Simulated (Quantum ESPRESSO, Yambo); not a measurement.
**LiF (Griceite): changed settings of a GW run in Yambo**

What do changed inputs do to GW on LiF (Griceite)?

Program: Yambo 5.3.0. Level of theory: PBE and many-body steps on it, plane waves. Results are calculated unless marked as measured.

This is a report of a sequence of runs, with most program output left out.

## (1) The starting structure

It takes space group Fm-3m (No. 225, cubic). The conventional cell has a = 4.028 Å, b = 4.028 Å, c = 4.028 Å, α = 90.00°, β = 90.00°, γ = 90.00°. Nearest to Li lie 6 F at 2.01 Å. Nearest to F lie 6 Li at 2.01 Å. Farther neighbours and most contacts between anions are not listed.

As a file:

```
Li F
1.0
     0.00000    2.01400    2.01400
     2.01400    0.00000    2.01400
     2.01400    2.01400    0.00000
Li F
1 1
Direct
  0.00000 0.00000 0.00000
  0.50000 0.50000 0.50000
```

The cell and positions come from the Crystallography Open Database and are kept as given unless a step says otherwise.

## (2) Base

This step: Yambo 5.3.0; G0W0 on PBE, plane waves, norm-conserving pseudopotentials.

Now the one-shot GW correction: screening in the RPA, then the self-energy of the levels asked for.

gw1.in

```
HF_and_locXC
gw0
dyson
ppa
em1d
rim_cut
RandQpts= 1000000
RandGvec= 1 RL
EXXRLvcs= 72 Ry
VXCRLvcs= 288 Ry
Chimod= "HARTREE"
% BndsRnXp
 1 | 44 |
%
NGsBlkXp= 13 Ry
% LongDrXp
 1 | 1 | 1 |
%
% GbndRnge
 1 | 44 |
%
DysSolver= "n"
ExtendOut
PPAPntXp= 27.21138 eV
% QPkrange
 1 | 1 | 4 | 7 |
%
```

The run is started by

```sh
$ OMP_NUM_THREADS=1 mpirun -n 4 yambo -F gw1.in -J gw1 -C gw1 > gw1.log
```

Run time: 2.6 min. Hardware: 4 MPI ranks of Intel Xeon 6975P-C (Granite Rapids), shared host; peak memory 1.3 GiB; 10 min of CPU time.

Numbers from this step:

* G0W0 gap on the points computed: 13.24 eV
* starting gap on the mesh: 9.115 eV
* k of the valence top: 0, 0, 0
* k of the conduction bottom: 0, 0, 0
* least direct G0W0 gap on the computed points: 13.24 eV
* Z at the valence top: 0.8284
* Z at the conduction bottom: 0.8913

The gap on the mesh goes from 9.11 eV to 13.24 eV, a correction of +4.12 eV.

## (3) Pole fitted at another frequency

gw2.in

```
HF_and_locXC
gw0
dyson
ppa
em1d
rim_cut
RandQpts= 1000000
RandGvec= 1 RL
EXXRLvcs= 72 Ry
VXCRLvcs= 288 Ry
Chimod= "HARTREE"
% BndsRnXp
 1 | 44 |
%
NGsBlkXp= 13 Ry
% LongDrXp
 1 | 1 | 1 |
%
% GbndRnge
 1 | 44 |
%
DysSolver= "n"
ExtendOut
PPAPntXp= 15 eV
% QPkrange
 1 | 1 | 4 | 7 |
%
```

The run is started by

```sh
$ OMP_NUM_THREADS=1 mpirun -n 4 yambo -F gw2.in -J gw2 -C gw2 > gw2.log
```

It took 2.7 min on 4 MPI ranks; peak memory 1.3 GiB; 11 min of CPU time.

Numbers from this step:

| Quantity | Value |
| --- | --- |
| G0W0 gap on the points computed | 13.18 eV |
| starting gap on the mesh | 9.115 eV |
| k of the valence top | 0, 0, 0 |
| k of the conduction bottom | 0, 0, 0 |
| least direct G0W0 gap on the computed points | 13.18 eV |
| Z at the valence top | 0.8157 |
| Z at the conduction bottom | 0.8838 |

Against G0W0 in Yambo (8×8×8 mesh, 44 bands, screening to 176.9 eV, Godby-Needs plasmon pole), the gap moves by −0.058 eV.

## (4) Core charge in Vxc

gw3.in

```
HF_and_locXC
gw0
dyson
ppa
em1d
rim_cut
RandQpts= 1000000
RandGvec= 1 RL
EXXRLvcs= 72 Ry
VXCRLvcs= 288 Ry
Chimod= "HARTREE"
% BndsRnXp
 1 | 44 |
%
NGsBlkXp= 13 Ry
% LongDrXp
 1 | 1 | 1 |
%
% GbndRnge
 1 | 44 |
%
DysSolver= "n"
ExtendOut
PPAPntXp= 27.21138 eV
% QPkrange
 1 | 1 | 4 | 7 |
%
UseNLCC
```

The run is started by

```sh
$ OMP_NUM_THREADS=1 mpirun -n 4 yambo -F gw3.in -J gw3,gw1_W -C gw3 > gw3.log
```

Run time: 18 s. Hardware: 4 MPI ranks; peak memory 1.2 GiB; 70 s of CPU time.

This step gave:

* G0W0 gap on the points computed: 13.04 eV
* starting gap on the mesh: 9.115 eV
* k of the valence top: 0, 0, 0
* k of the conduction bottom: 0, 0, 0
* least direct G0W0 gap on the computed points: 13.04 eV

Against G0W0 in Yambo (8×8×8 mesh, 44 bands, screening to 176.9 eV, Godby-Needs plasmon pole), the gap moves by −0.201 eV.

## (5) No random integration

gw4.in

```
HF_and_locXC
gw0
dyson
ppa
em1d
rim_cut
RandQpts= 0
RandGvec= 1 RL
EXXRLvcs= 72 Ry
VXCRLvcs= 288 Ry
Chimod= "HARTREE"
% BndsRnXp
 1 | 44 |
%
NGsBlkXp= 13 Ry
% LongDrXp
 1 | 1 | 1 |
%
% GbndRnge
 1 | 44 |
%
DysSolver= "n"
ExtendOut
PPAPntXp= 27.21138 eV
% QPkrange
 1 | 1 | 4 | 7 |
%
```

The run is started by

```sh
$ OMP_NUM_THREADS=1 mpirun -n 4 yambo -F gw4.in -J gw4,gw1_W -C gw4 > gw4.log
```

It took 22 s on 4 MPI ranks; peak memory 1.2 GiB.

This step gave:

```yaml
g0w0_gap_on_the_points_computed: 13.11 eV
starting_gap_on_the_mesh: 9.115 eV
k_of_the_valence_top: 0, 0, 0
k_of_the_conduction_bottom: 0, 0, 0
least_direct_g0w0_gap_on_the_computed_points: 13.11 eV
z_at_the_valence_top: 0.8305
z_at_the_conduction_bottom: 0.8935
```

## (6) More G vectors in the random integration

gw6.in

```
HF_and_locXC
gw0
dyson
ppa
em1d
rim_cut
RandQpts= 1000000
RandGvec= 59 RL
EXXRLvcs= 72 Ry
VXCRLvcs= 288 Ry
Chimod= "HARTREE"
% BndsRnXp
 1 | 44 |
%
NGsBlkXp= 13 Ry
% LongDrXp
 1 | 1 | 1 |
%
% GbndRnge
 1 | 44 |
%
DysSolver= "n"
ExtendOut
PPAPntXp= 27.21138 eV
% QPkrange
 1 | 1 | 4 | 7 |
%
QpgFull
```

The run is started by

```sh
$ OMP_NUM_THREADS=1 mpirun -n 4 yambo -F gw6.in -J gw6,gw1_W -C gw6 > gw6.log
```

Wall time 4.7 min (4 MPI ranks); peak memory 1.3 GiB.

Numbers from this step:

- G0W0 gap on the points computed: 13.27 eV
- starting gap on the mesh: 9.115 eV
- k of the valence top: 0, 0, 0
- k of the conduction bottom: 0, 0, 0
- least direct G0W0 gap on the computed points: 13.27 eV

Against G0W0 in Yambo (8×8×8 mesh, 44 bands, screening to 176.9 eV, Godby-Needs plasmon pole), the gap moves by +0.033 eV.

## (7) Exchange cutoff

gw7.in

```
HF_and_locXC
gw0
dyson
ppa
em1d
rim_cut
RandQpts= 1000000
RandGvec= 1 RL
EXXRLvcs= 18 Ry
VXCRLvcs= 288 Ry
Chimod= "HARTREE"
% BndsRnXp
 1 | 44 |
%
NGsBlkXp= 13 Ry
% LongDrXp
 1 | 1 | 1 |
%
% GbndRnge
 1 | 44 |
%
DysSolver= "n"
ExtendOut
PPAPntXp= 27.21138 eV
% QPkrange
 1 | 1 | 4 | 7 |
%
```

The run is started by

```sh
$ OMP_NUM_THREADS=1 mpirun -n 4 yambo -F gw7.in -J gw7,gw1_W -C gw7 > gw7.log
```

Run time: 21 s. Hardware: 4 MPI ranks; peak memory 1.2 GiB.

This step gave:

```
G0W0 gap on the points computed              : 12.67 eV
starting gap on the mesh                     : 9.115 eV
k of the valence top                         : 0, 0, 0
k of the conduction bottom                   : 0, 0, 0
least direct G0W0 gap on the computed points : 12.67 eV
Z at the valence top                         : 0.8284
Z at the conduction bottom                   : 0.8913
```

## (8) Two empty bands

gw8.in

```
HF_and_locXC
gw0
dyson
ppa
em1d
rim_cut
RandQpts= 1000000
RandGvec= 1 RL
EXXRLvcs= 72 Ry
VXCRLvcs= 288 Ry
Chimod= "HARTREE"
% BndsRnXp
 1 | 7 |
%
NGsBlkXp= 13 Ry
% LongDrXp
 1 | 1 | 1 |
%
% GbndRnge
 1 | 7 |
%
DysSolver= "n"
ExtendOut
PPAPntXp= 27.21138 eV
% QPkrange
 1 | 1 | 4 | 7 |
%
```

The run is started by

```sh
$ OMP_NUM_THREADS=1 mpirun -n 4 yambo -F gw8.in -J gw8 -C gw8 > gw8.log
```

It took 18 s on 4 MPI ranks; peak memory 1.3 GiB.

The run ended normally, though the input holds a fault or crude settings.

The fault put into this input: two empty bands. It printed a gap of 15.00 eV, an artefact of the input.

## (9) More bands than the database holds

gw9.in

```
HF_and_locXC
gw0
dyson
ppa
em1d
rim_cut
RandQpts= 1000000
RandGvec= 1 RL
EXXRLvcs= 72 Ry
VXCRLvcs= 288 Ry
Chimod= "HARTREE"
% BndsRnXp
 1 | 132 |
%
NGsBlkXp= 13 Ry
% LongDrXp
 1 | 1 | 1 |
%
% GbndRnge
 1 | 132 |
%
DysSolver= "n"
ExtendOut
PPAPntXp= 27.21138 eV
% QPkrange
 1 | 1 | 4 | 7 |
%
```

The run is started by

```sh
$ OMP_NUM_THREADS=1 mpirun -n 4 yambo -F gw9.in -J gw9 -C gw9 > gw9.log
```

Run time: 2.9 s. Hardware: 4 MPI ranks; peak memory 0.98 GiB.

The run stopped with an error after 2.9 s.

The program's words: [ERROR] STOP signal received while in[05.01] Setup: observables and procedures [ERROR] Error in parallel wf distribution (Dipole ic)

The fault put into this input: more bands than the database holds.

## (10) The runs together

Times are wall times on 4 MPI ranks of Intel Xeon 6975P-C (Granite Rapids), shared host, good to a factor of about two.

```tsv
run	mesh	bands	screening cutoff (eV)	DFT gap (eV)	gap on the mesh (eV)	direct (eV)	time
base	8×8×8	44	176.9	9.115	13.238	13.238	2.6 min
pole fitted at another frequency	8×8×8	44	176.9	9.115	13.180	13.180	2.7 min
core charge in Vxc	8×8×8	44	176.9	9.115	13.038	13.038	18 s
no random integration	8×8×8	44	176.9	9.115	13.108	13.108	22 s
more G vectors in the random integration	8×8×8	44	176.9	9.115	13.271	13.271	4.7 min
exchange cutoff	8×8×8	44	176.9	9.115	12.670	12.670	21 s
```

## (11) Results

```
base                                     : 13.238 eV
pole fitted at another frequency         : 13.180 eV
core charge in Vxc                       : 13.038 eV
no random integration                    : 13.108 eV
more G vectors in the random integration : 13.271 eV
exchange cutoff                          : 12.670 eV
known limits                             : not at the basis limit
```

What this shows: Pole fitted at another frequency: −0.058 eV against base (keys changed: PPAPntXp). Core charge in Vxc: −0.201 eV against base (keys changed: UseNLCC). No random integration: −0.131 eV against base (keys changed: RandQpts). More G vectors in the random integration: +0.033 eV against base (keys changed: RandGvec and QpgFull; the shift is their joint effect). Exchange cutoff: −0.568 eV against base (keys changed: EXXRLvcs). Bands and cutoff are finite, so the gap is not at the basis limit. The miss can reach some tenths of an eV and take either sign; the mesh is an error of its own. In the G0W0 runs levels were corrected at 1 k point alone, so a gap called «on the mesh» is the least over those, and an edge elsewhere would be missed.

[Paths, hosts, dates, memory and timing lines, banners, echoed tables and standing remarks are left out of the program output.]

[Logs are printed without paths, hosts, clocks, repeated set-up lines and the standing remarks that a program may print on its own settings, such as how far it seeks lower states.]

[Runs of the session that timed out or met a known fault of the program may be left out.]

[Hosts, paths, dates, database ids (printed as entryN), source tags and the programs' standing remarks are cut or masked in the printed files.]

[This study's Quantum ESPRESSO runs used version 7.5.]
